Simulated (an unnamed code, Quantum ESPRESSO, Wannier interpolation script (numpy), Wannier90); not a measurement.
## Fe: cost and accuracy of the Hall conductivities

Aim: repeat the whole chain for Fe with tighter settings, and see what each step buys.

Calculated with the unnamed code; PBE, plane waves, spinors with spin–orbit coupling; Wannier interpolation.

**What experiment says.** Anomalous Hall conductivity: 1032 S/cm (counted along the magnetisation); bulk iron, as quoted in X. Wang, D. Vanderbilt, J. R. Yates and I. Souza, arXiv:0708.0858 (2007), Table II.

Most raw output is cut from this account.

**1. Starting point**

The structure is cubic, space group Im-3m (No. 229). The conventional cell has a = 2.840 Å, b = 2.840 Å, c = 2.840 Å, α = 90.00°, β = 90.00°, γ = 90.00°. Nearest to Fe lie 8 Fe at 2.46 Å.

The cell is taken from the Crystallography Open Database. 

**2. Self-consistent run, the unnamed code**

Without spin–orbit coupling the anomalous Hall conductivity of a collinear magnet vanishes, so the run uses two-component states. It also sets the energy scale for the windows of the Wannier step. With the coupling on, the direction of the moments lowers the symmetry and decides which components may be finite. A path through the zone is solved too, as a test for the model.

Starting order: parallel moments, majority spin along (0.00, 0.00, 1.00).

Input file input.yaml:

```yaml
crystal:
  lattice:
    - [-1.4201633333, 1.4201633333, 1.4201633333]
    - [1.4201633333, -1.4201633333, 1.4201633333]
    - [1.4201633333, 1.4201633333, -1.4201633333]
  atoms:
    - { symbol: Fe, position: [0.0, 0.0, 0.0], spin: 2.8, spin_axis: [0.0, 0.0, 1.0] }
kpoints:
  mp_grid: { grid: [8, 8, 8] }
  band_path:
    path:
      - [0.0, 0.0, 0.0]
      - [0.5, -0.5, 0.5]
      - [0.0, 0.0, 0.5]
      - [0.0, 0.0, 0.0]
      - [0.25, 0.25, 0.25]
      - [0.5, -0.5, 0.5]
    npoints: 15
scf:
  occupations: { method: fermi_dirac, width: 0.05 }
  n_extra_bands: 12
  max_iter: 120
hamiltonian:
  xc: pbe
  pseudopotentials: { kind: nc_fr }
magnetization:
  noncollinear: true
  spin_orbit: true
basis:
  ecutwfc: 860.0
output:
  write_bands: true
  eigenvalues: true
checkpoint:
  write: ck
```

Launch:

```console
dft run input.yaml --threads 16 --pin off --max-ram 30720MiB --backend cpu --events-out ev --progress --plain --runs-dir out
```

Wall time 3.1 s (16 threads of Arm Neoverse N1, shared host); peak memory 0.53 GiB.

Read from the output:

* Fermi energy: 18.34 eV
* magnetization: 2.360 μB

The run ends ferromagnetic, in the typed pattern.

The cutoff lies under the one recommended for these potentials, to save time; total energies need not be converged at it.

**3. Overlaps and projections**

The dense sums are done on a tight-binding model made from this coarse mesh. The frozen window covers the Fermi energy, where the model has to be best; the outer window reaches high to give the trial orbitals states to project on.

Trial orbitals: Fe 4s, Fe 4p and Fe 3d (18 spinor functions). The windows are counted from the Fermi energy of the run before: outer to 48.0 eV above it, frozen to 2.0 eV.

input.yaml, the sections that differ from step 2:

```yaml
kpoints:
  mp_grid: { grid: [8, 8, 8] }
checkpoint:
  read: ck
  post_process_only: true
output:
  wannier:
    kmesh: [6, 6, 6]
    projections:
      - { species: Fe, l: s, shell: 4 }
      - { species: Fe, l: p, shell: 4 }
      - { species: Fe, l: d, shell: 3 }
    seedname: w
    disentanglement: { window: [9.8, 66.34], frozen_window: [9.8, 20.34] }
# crystal, scf, hamiltonian, magnetization, basis: as in step 2
```

The run warns that some states missed the solver's threshold; the test on the path below shows whether that reached the model.

The run wrote the overlaps, projections and energies for the next step.

**4. Sums over the zone**

The Berry curvature peaks sharply where spin–orbit coupling splits states near the Fermi energy, so the sum is repeated on finer meshes, and a temperature smooths the occupation step.

A script picks the subspace from the projections, lowers the spread by a short descent, and takes spin and orbital operators from the orthonormalised projections. Pairs of states closer than 0.02 eV are damped in the spin and orbital sums (the key broadening serves the optics alone). Meshes are rounded to multiples of the Wannier mesh, and the results are averaged over the point group, which imposes its zeros and equalities. The tops of the windows are set anew from the energies on the Wannier mesh. The key l_leaves_out drops the listed p shells from the orbital operator. Vectors are given as (σ_yz, σ_zx, σ_xy). The axis is that of the majority spin, which the programs print as a positive magnetization (up less down electrons); the magnetic moment of electrons points against their spin, so papers that count along it give the other sign.

Input file berry.in:

```
seed = w
model = projections
fermi_energy = 18.33700
temperature = 300
threads = 16
electrons = 8
moments = -0.000 -0.000 2.349
meshes = 48 48 48  102 102 102  156 156 156
reduce_mesh = true
outer_window = 9.8 63.51
frozen_window = 9.8 20.34
subspace_iterations = 15
spread_steps = 150
start = atomic
l_leaves_out = 2  # p shells of the metals
broadening = 0.2
plane = -0.0 -0.5 -0.5  0 1 0  0 0 1
plane_points = 61
node_window = 0.2
node_mesh = 14
tight_binding_limit = true
bands_file = bands.tsv
path = 0 0 0  0.5 -0.5 0.5  0 -0 0.5  0 0 0  0.25 0.25 0.25  0.5 -0.5 0.5
check_window = 1.5
```

Launch:

```console
python berry.py berry.in
```

Elapsed: 75 s, on 16 threads; peak memory 0.42 GiB.

The model follows the run's bands within 1.5 eV of the Fermi energy to 17 meV r.m.s. and 68 meV at worst, inside the 50 and 400 meV that were set as limits.

On the meshes from coarse to fine the Hall conductivity along the spin axis at 300 K reads -621, -661 and -631 S/cm. The last step changes it by about 5 %.

On the meshes from coarse to fine the spin Hall component z:xy at 300 K reads 39, 43 and 41 (hbar/e) S/cm. The last step changes it by about 5 %.

T = 300 K, mesh [156, 156, 156]. The anomalous Hall conductivity, xy by shift of the Fermi energy, zero at the neutral filling:

```tsv
shift of the Fermi energy (eV)	anomalous Hall conductivity, xy (S/cm)
-1.50	411
-1.40	362
-1.30	-33.7
-1.20	-800
-1.10	-1197
-1.00	-1371
-0.90	-382
-0.80	261
-0.65	385
-0.55	152
-0.45	-178
-0.35	-358
-0.25	-468
-0.15	-746
-0.05	-790
0.00	-631
0.05	-575
0.15	-655
0.25	-669
0.35	-468
0.45	-393
0.55	-389
0.65	-388
0.80	-372
0.90	-375
1.00	-361
1.10	-360
1.20	-381
1.30	-395
1.40	-411
1.50	-426
```

T = 300 K, mesh [156, 156, 156]. The spin Hall conductivity, z:xy by shift of the Fermi energy, zero at the neutral filling:

```tsv
shift of the Fermi energy (eV)	spin Hall conductivity, z:xy ((hbar/e) S/cm)
-1.50	-145
-1.35	-296
-1.20	-143
-1.05	283
-0.95	822
-0.80	23
-0.65	-34.2
-0.50	19.8
-0.35	124
-0.20	162
-0.05	53.9
0.00	40.6
0.05	32.4
0.20	17.4
0.35	-70.1
0.50	-87.8
0.65	-92.4
0.80	-86
0.95	-73
1.05	-59.2
1.20	-38.5
1.35	-18.5
1.50	9.1
```

**5. Self-consistent run, the unnamed code**

The chain is run anew with the cutoff, the self-consistent mesh, the Wannier mesh and the top of the frozen window raised together, so their effects aren't told apart.

Starting order: parallel moments, majority spin along (0.00, 0.00, 1.00).

input.yaml, the sections that differ from step 3:

```yaml
kpoints:
  mp_grid: { grid: [10, 10, 10] }
  band_path:
    path:
      - [0.0, 0.0, 0.0]
      - [0.5, -0.5, 0.5]
      - [0.0, 0.0, 0.5]
      - [0.0, 0.0, 0.0]
      - [0.25, 0.25, 0.25]
      - [0.5, -0.5, 0.5]
    npoints: 15
basis:
  ecutwfc: 980.0
output:
  write_bands: true
  eigenvalues: true
checkpoint:
  write: ck
# crystal, scf, hamiltonian, magnetization: as in step 3
```

Launch:

```console
dft run input.yaml --threads 16 --pin off --max-ram 30720MiB --backend cpu --events-out ev --progress --plain --runs-dir out
```

Wall time 6.8 s (16 threads); peak memory 0.67 GiB.

Numbers from this step:

```
Fermi energy  : 18.33 eV
magnetization : 2.173 μB
```

The run ends ferromagnetic, in the typed pattern.

Against the run before, the free energy moves by -972 meV an atom.

**6. Wannier functions**

The Wannier step is made anew for this run.

Trial orbitals: Fe 4s, Fe 4p and Fe 3d (18 spinor functions). The windows are counted from the Fermi energy of the run before: outer to 48.0 eV above it, frozen to 3.0 eV.

input.yaml, the sections that differ from step 5:

```yaml
kpoints:
  mp_grid: { grid: [10, 10, 10] }
checkpoint:
  read: ck
  post_process_only: true
output:
  wannier:
    kmesh: [7, 7, 7]
    projections:
      - { species: Fe, l: s, shell: 4 }
      - { species: Fe, l: p, shell: 4 }
      - { species: Fe, l: d, shell: 3 }
    seedname: w
    disentanglement: { window: [9.82, 66.33], frozen_window: [9.82, 21.33] }
# crystal, scf, hamiltonian, magnetization, basis: as in step 5
```

The run warns that some states missed the solver's threshold; the test on the path below shows whether that reached the model.

The run wrote the overlaps, projections and energies for the next step.

**7. Interpolation on dense meshes**

The script again builds its own model from the overlaps and sums it.

Input file berry.in:

```
seed = w
model = projections
fermi_energy = 18.33123
temperature = 300
threads = 16
electrons = 8
moments = 0.000 0.000 2.168
meshes = 49 49 49  105 105 105  154 154 154
reduce_mesh = true
outer_window = 9.82 64.55
frozen_window = 9.82 21.33
subspace_iterations = 15
spread_steps = 150
start = atomic
l_leaves_out = 2  # p shells of the metals
broadening = 0.1
plane = -0.5 -0.5 -0.0  1 0 0  0 1 0
plane_points = 61
node_window = 0.2
node_mesh = 14
tight_binding_limit = true
bands_file = bands.tsv
path = 0 0 0  0.5 -0.5 0.5  0 -0 0.5  0 0 0  0.25 0.25 0.25  0.5 -0.5 0.5
check_window = 1.5
```

Launch:

```console
python berry.py berry.in
```

The job ended after 83 s (16 threads; peak memory 0.63 GiB).

The model follows the run's bands within 1.5 eV of the Fermi energy to 6.1 meV r.m.s. and 25 meV at worst, inside the 50 and 400 meV that were set as limits.

On the meshes from coarse to fine the Hall conductivity along the spin axis at 300 K reads -772, -757 and -744 S/cm. The last step changes it by about 2 %, in the same direction as the step before and not much less, so it is still drifting.

On the meshes from coarse to fine the spin Hall component z:xy at 300 K reads 122, 119 and 114 (hbar/e) S/cm. The last step changes it by about 4 %, in the same direction as the step before and not much less, so it is still drifting.

**8. SCF on spinors, the unnamed code**

Starting order: parallel moments, majority spin along (0.00, 0.00, 1.00).

input.yaml, the sections that differ from step 6:

```yaml
kpoints:
  mp_grid: { grid: [13, 13, 13] }
  band_path:
    path:
      - [0.0, 0.0, 0.0]
      - [0.5, -0.5, 0.5]
      - [0.0, 0.0, 0.5]
      - [0.0, 0.0, 0.0]
      - [0.25, 0.25, 0.25]
      - [0.5, -0.5, 0.5]
    npoints: 15
basis:
  ecutwfc: 1220.0
output:
  write_bands: true
  eigenvalues: true
checkpoint:
  write: ck
# crystal, scf, hamiltonian, magnetization: as in step 6
```

Launch:

```console
dft run input.yaml --threads 16 --pin off --max-ram 30720MiB --backend cpu --events-out ev --progress --plain --runs-dir out
```

Elapsed: 14 s, on 16 threads; peak memory 0.9 GiB.

Numbers from this step:

```
Fermi energy  : 18.35 eV
magnetization : 2.257 μB
```

The run ends ferromagnetic, in the typed pattern.

Against the run before, the free energy moves by -172 meV an atom.

**9. Wannier functions**

Trial orbitals: Fe 4s, Fe 4p and Fe 3d (18 spinor functions). The windows are counted from the Fermi energy of the run before: outer to 48.0 eV above it, frozen to 4.0 eV.

input.yaml, the sections that differ from step 8:

```yaml
kpoints:
  mp_grid: { grid: [13, 13, 13] }
checkpoint:
  read: ck
  post_process_only: true
output:
  wannier:
    kmesh: [8, 8, 8]
    projections:
      - { species: Fe, l: s, shell: 4 }
      - { species: Fe, l: p, shell: 4 }
      - { species: Fe, l: d, shell: 3 }
    seedname: w
    disentanglement:
      window: [9.81, 66.35]
      frozen_window: [9.81, 22.35]
      conv_tol: 1.0e-07
      mix: 0.5
    minimise: true
    conv_tol: 1.0e-05
    max_iter: 1500
    write_tb: true
    ahc: { kmesh: [24, 24, 24], sigma_tolerance_s_per_cm: 25.0 }
# crystal, scf, hamiltonian, magnetization, basis: as in step 8
```

Numbers from this step:

```
gauge-invariant spread                         : 10.59 Å²
total spread                                   : 13.10 Å²
line searches of the spread                    : 34
subspace iterations                            : 90
mean miss of frozen states between mesh points : 0.003151 eV
```

The run warns that some states missed the solver's threshold; the test on the path below shows whether that reached the model.

**10. Sums over the zone**

Input file berry.in:

```
seed = w
model = projections
fermi_energy = 18.34920
temperature = 300
threads = 16
electrons = 8
moments = 0.000 -0.000 2.247
meshes = 48 48 48  104 104 104  160 160 160
reduce_mesh = true
outer_window = 9.81 65.08
frozen_window = 9.81 22.35
subspace_iterations = 15
spread_steps = 150
start = atomic
l_leaves_out = 2  # p shells of the metals
broadening = 0.05
plane = -0.5 -0.5 -0.0  1 0 0  0 1 0
plane_points = 61
node_window = 0.2
node_mesh = 14
tight_binding_limit = true
bands_file = bands.tsv
path = 0 0 0  0.5 -0.5 0.5  0 -0 0.5  0 0 0  0.25 0.25 0.25  0.5 -0.5 0.5
check_window = 1.5
```

Launch:

```console
python berry.py berry.in
```

Elapsed: 1.7 min, on 16 threads; peak memory 0.92 GiB.

The model follows the run's bands within 1.5 eV of the Fermi energy to 2.5 meV r.m.s. and 16 meV at worst, inside the 50 and 400 meV that were set as limits.

On the meshes from coarse to fine the Hall conductivity along the spin axis at 300 K reads -736, -746 and -752 S/cm. The last step changes it by under 1 %, so at the Fermi energy the sum has settled for this model.

On the meshes from coarse to fine the spin Hall component z:xy at 300 K reads 108, 116 and 107 (hbar/e) S/cm. The last step changes it by about 8 %.

**11. Trends**

```tsv
run	Hall conductivity along the spin axis (S/cm)	spin Hall conductivity ((hbar/e) S/cm)	miss along the path near the Fermi energy, r.m.s. (eV)
860 eV, SCF 8×8×8, Wannier 6×6×6	-631	41	0.0171
980 eV, SCF 10×10×10, Wannier 7×7×7	-744	114	0.00613
1220 eV, SCF 13×13×13, Wannier 8×8×8	-752	107	0.00252
```

The runs together. Anomalous Hall conductivity against shift of the Fermi energy, zero at the neutral filling:

```tsv
shift of the Fermi energy (eV)	860 eV, SCF 8×8×8, Wannier 6×6×6 (S/cm)	980 eV, SCF 10×10×10, Wannier 7×7×7 (S/cm)	1220 eV, SCF 13×13×13, Wannier 8×8×8 (S/cm)
-1.50	411	573	602
-1.40	362	87.2	228
-1.30	-33.7	-500	-488
-1.20	-800	-1065	-1081
-1.10	-1197	-1284	-1166
-1.00	-1371	-1430	-1392
-0.90	-382	-186	-223
-0.80	261	422	460
-0.65	385	314	392
-0.55	152	-8	24.6
-0.45	-178	-184	-217
-0.35	-358	-472	-365
-0.25	-468	-718	-643
-0.15	-746	-662	-713
-0.05	-790	-722	-734
0.00	-631	-744	-752
0.05	-575	-721	-711
0.15	-655	-602	-634
0.25	-669	-665	-666
0.35	-468	-532	-509
0.45	-393	-437	-414
0.55	-389	-413	-404
0.65	-388	-389	-390
0.80	-372	-381	-376
0.90	-375	-361	-361
1.00	-361	-367	-361
1.10	-360	-371	-363
1.20	-381	-380	-374
1.30	-395	-389	-382
1.40	-411	-407	-398
1.50	-426	-441	-430
```

**12. Results**

```json
{
  "Hall conductivity along the spin axis, 860 eV, SCF 8×8×8, Wannier 6×6×6": "-631 S/cm",
  "Hall conductivity along the spin axis, 980 eV, SCF 10×10×10, Wannier 7×7×7": "-744 S/cm",
  "Hall conductivity along the spin axis, 1220 eV, SCF 13×13×13, Wannier 8×8×8": "-752 S/cm"
}
```

What this shows: From the first to the last of the runs compared the Hall conductivity along the spin axis goes from -631 to -752 S/cm; the last two runs agree within 2 %. In doubt for 860 eV, SCF 8×8×8, Wannier 6×6×6: the spin Hall value (on the coarsest mesh the averaging over the point group removed a part that isn't small against it). In doubt for 980 eV, SCF 10×10×10, Wannier 7×7×7: the spin Hall value (on the coarsest mesh the averaging over the point group removed a part that isn't small against it). In doubt for 1220 eV, SCF 13×13×13, Wannier 8×8×8: the spin Hall value (on the coarsest mesh the averaging over the point group removed a part that isn't small against it). The spin Hall value goes 41? → 114? → 107? (? marks a value in doubt). Some of the Wannier steps also ran the program's own minimisation, which isn't used in the sums. Even the last cutoff lies under the one recommended for the potentials. The net moment goes 2.36 → 2.17 → 2.26 μB, and the miss along the path 17 → 6.1 → 2.5 meV. Only the intrinsic part is computed; wherever there are carriers, scattering adds side-jump and skew parts of either sign. The typed magnetic state was kept.

Computed beside measured (counted along the magnetisation):

```tsv
run	computed (S/cm)	measured	ratio
860 eV, SCF 8×8×8, Wannier 6×6×6	631	1032	0.61
980 eV, SCF 10×10×10, Wannier 7×7×7	744	1032	0.72
1220 eV, SCF 13×13×13, Wannier 8×8×8	752	1032	0.73
```

**Verdict.** The last run gives 0.73 of the measured value, the right size but not more. The cited paper computes 753 S/cm itself, close to the value here, so the miss is not peculiar to this run. The direction of the moments in the measurement isn't matched here. Measured values hold side-jump and skew-scattering parts, disorder and temperature, and differ between samples; the intrinsic part is sensitive to where the functional puts states near the Fermi energy.

[Logs and program files are shortened in this print: banners, set-up blocks, solver, clock and traceback lines can be left out without a mark of their own.]

[Logs are printed without paths, hosts, clocks, repeated set-up lines and the standing remarks that a program may print on its own settings, such as how far it seeks lower states.]

[Hosts, paths, dates, database ids (printed as entryN), source tags and the programs' standing remarks are cut or masked in the printed files.]

[Where a cell is said to come from a database of computed structures, the database is the Materials Project.]

[Lattice constants of own cells that a recipe calls measured were typed without a cited source.]

[This study's Quantum ESPRESSO runs used version 7.5.]
